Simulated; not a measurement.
Computed results, one entry a study.

```json
{"subject": "SnO2 (Cassiterite, P4_2/mnm): thermal expansion from first principles", "lattice_ang": [[4.7202, 0.0, 0.0], [0.0, 4.7202, 0.0], [0.0, 0.0, 3.1888]], "atoms": [["Sn", 0.0, 1.0, 0.0], ["Sn", 0.5, 0.5, 0.5], ["O", 0.3061, 0.3061, 0.0], ["O", 0.1939, 0.8061, 0.5], ["O", 0.6939, 0.6939, 0.0], ["O", 0.8061, 0.1939, 0.5]], "method": "DFT LDA, scalar-relativistic, plane waves, PAW; PAW set soft_1", "program": "unnamed code", "settings_of_one_run": "cutoff 487.2 eV, 6×6×8 k-mesh, fixed occupations, search for lower states off, highest temperature 1200 K, 2×2×4 q-mesh, PAW set soft 1", "cost": "4 runs, 1.9 min in all on 1 × NVIDIA GB200 with 18 threads of Arm Neoverse V2, shared host (the runs of this entry)", "notes": "The program’s warnings: phonon interpolation lacks quadrupole term and thermal expansion settings.", "results": {"settings_of_these_figures": "LDA, 487.2 eV, k 6×6×8, q 2×2×4", "volume_expansion_coefficient_at_298_k": "10.31 1e-6/K", "c_p_at_298_k": "18.69 J/mol-atom/K", "entropy_at_298_k": "18.28 J/mol-atom/K", "isothermal_bulk_modulus_at_298_k": "194.3 GPa", "grueneisen_parameter_at_298_k": "0.7719", "volume_at_298_k": "11.93 Å³/atom", "principal_linear_expansion_coefficients_at_298_k": "3.034, 3.034, 4.243 1e-6/K"}}
```

```json
{"subject": "KTaO3 (Pm-3m): thermal expansion from first principles", "lattice_ang": [[3.9514, 0.0, 0.0], [0.0, 3.9514, 0.0], [0.0, 0.0, 3.9514]], "atoms": [["K", 0.5, 0.5, 0.5], ["Ta", 0.0, 0.0, 0.0], ["O", 0.5, 0.0, 0.0], ["O", 0.0, 0.5, 0.0], ["O", 0.0, 0.0, 0.5]], "method": "DFT LDA, scalar-relativistic, plane waves, PAW; PAW set soft_1", "program": "unnamed code", "settings_of_one_run": "cutoff 487.2 eV, 8×8×8 k-mesh, fixed occupations, search for lower states off, highest temperature 800 K, 2×2×2 q-mesh, PAW set soft 1", "cost": "4 runs, 44 s in all on 1 × NVIDIA GB200 with 18 threads of Arm Neoverse V2, shared host (the runs of this entry)", "notes": "The program’s warnings: thermal expansion settings. Between 298.15 and 750 K the bulk modulus falls by 70 % and the Grüneisen parameter grows; in this range the quasi-harmonic approximation, which lacks anharmonicity at fixed volume, tends to overshoot.", "results": {"settings_of_these_figures": "LDA, 487.2 eV, k 8×8×8, q 2×2×2", "volume_expansion_coefficient_at_298_k": "20.71 1e-6/K", "c_p_at_298_k": "20.39 J/mol-atom/K", "entropy_at_298_k": "22.07 J/mol-atom/K", "isothermal_bulk_modulus_at_298_k": "187.8 GPa", "grueneisen_parameter_at_298_k": "1.442", "volume_at_298_k": "12.45 Å³/atom", "principal_linear_expansion_coefficients_at_298_k": "6.902, 6.902, 6.902 1e-6/K"}}
```

[Logs are printed without paths, hosts, clocks, repeated set-up lines and the standing remarks that a program may print on its own settings, such as how far it seeks lower states.]

[Hosts, paths, dates, database ids (printed as entryN), source tags and the programs' standing remarks are cut or masked in the printed files.]

[A step with changed settings may run another functional than the one named; its input shows which.]
